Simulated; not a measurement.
```cif
data_znse
_symmetry_space_group_name_H-M 'F-43m'
_symmetry_Int_Tables_number 216
_cell_length_a 5.5667
_cell_length_b 5.5667
_cell_length_c 5.5667
_cell_angle_alpha 90.000
_cell_angle_beta 90.000
_cell_angle_gamma 90.000
_cell_volume 172.50
loop_
_atom_site_label
_atom_site_type_symbol
_atom_site_symmetry_multiplicity
_atom_site_Wyckoff_symbol
_atom_site_fract_x
_atom_site_fract_y
_atom_site_fract_z
_atom_site_occupancy
Zn1 Zn 4 a 0.00000 0.00000 0.00000 1
Se1 Se 4 d 0.25000 0.25000 0.75000 1
_calc_subject 'ZnSe (Stilleite, F-43m): from the cell to its phonons'
_calc_method 'DFT LDA, scalar-relativistic, plane waves, norm-conserving pseudopotentials'
_calc_program 'unnamed code'
_calc_settings_of_one_run 'cutoff 1170.09 eV, 8×8×8 k-mesh, 4×4×4 q-mesh, fixed occupations'
_calc_cost '4 runs, 21 min in all on 4 threads of Arm Neoverse N1, shared host (the runs of this entry)'
_calc_notes 'The program’s warnings: phonon interpolation lacks quadrupole term. The program warns that the interpolation holds no quadrupole term, so branches close to Γ can be off in this crystal. With the macroscopic field of the longitudinal modes the top of the zone-centre spectrum lies at 253 cm⁻¹, against 219 cm⁻¹ without it. Averaged over orientations, the strongest Raman line at 532 nm and 300 K is at 219 cm⁻¹, among the modes without the field; their longitudinal partners can be Raman active too. The tensors are the static, non-resonant ones, while 532 nm light (2.33 eV) lies above the computed gap. With the field response the log warns that the k mesh is coarse for the force constants too, so the frequencies may not be converged. These are harmonic frequencies at zero temperature: anharmonic shifts, linewidths and thermal expansion are left out.'
_calc_space_group_after_relaxation_within_0p01_a 'F-43m'
_calc_volume_per_atom '21.6 Å³'
_calc_gap_on_the_k_mesh '1.25 eV'
_calc_highest_optical_mode_at_the_zone_centre_no_lo_to_term '219 cm⁻¹'
_calc_top_of_the_zone_centre_spectrum_with_the_field '253 cm⁻¹'
_calc_lowest_optical_zone_centre_mode '219 cm⁻¹'
_calc_mean_high_frequency_dielectric_constant '7.52'
_calc_mean_static_dielectric_constant '10.1'
_calc_largest_born_charge_third_of_the_trace '1.97 e'
_calc_lowest_mode_on_the_q_mesh_acoustic_modes_at_gamma_apart '44.0 cm⁻¹'
_calc_highest_frequency_on_the_path_or_at_a_solved_wavevector '253 cm⁻¹'
_calc_zero_point_energy_per_atom '29.8 meV'
_calc_heat_capacity_at_300_k '23.6 J/(mol atoms K)'
_calc_vibrational_entropy_at_300_k '35.5 J/(mol atoms K)'
_calc_debye_temperature_second_moment '325 K'
_calc_imaginary_modes_on_the_4x4x4_q_mesh 'none'
```

[Logs are printed without paths, hosts, clocks, repeated set-up lines and the standing remarks that a program may print on its own settings, such as how far it seeks lower states.]

[Hosts, paths, dates, database ids (printed as entryN), source tags and the programs' standing remarks are cut or masked in the printed files.]
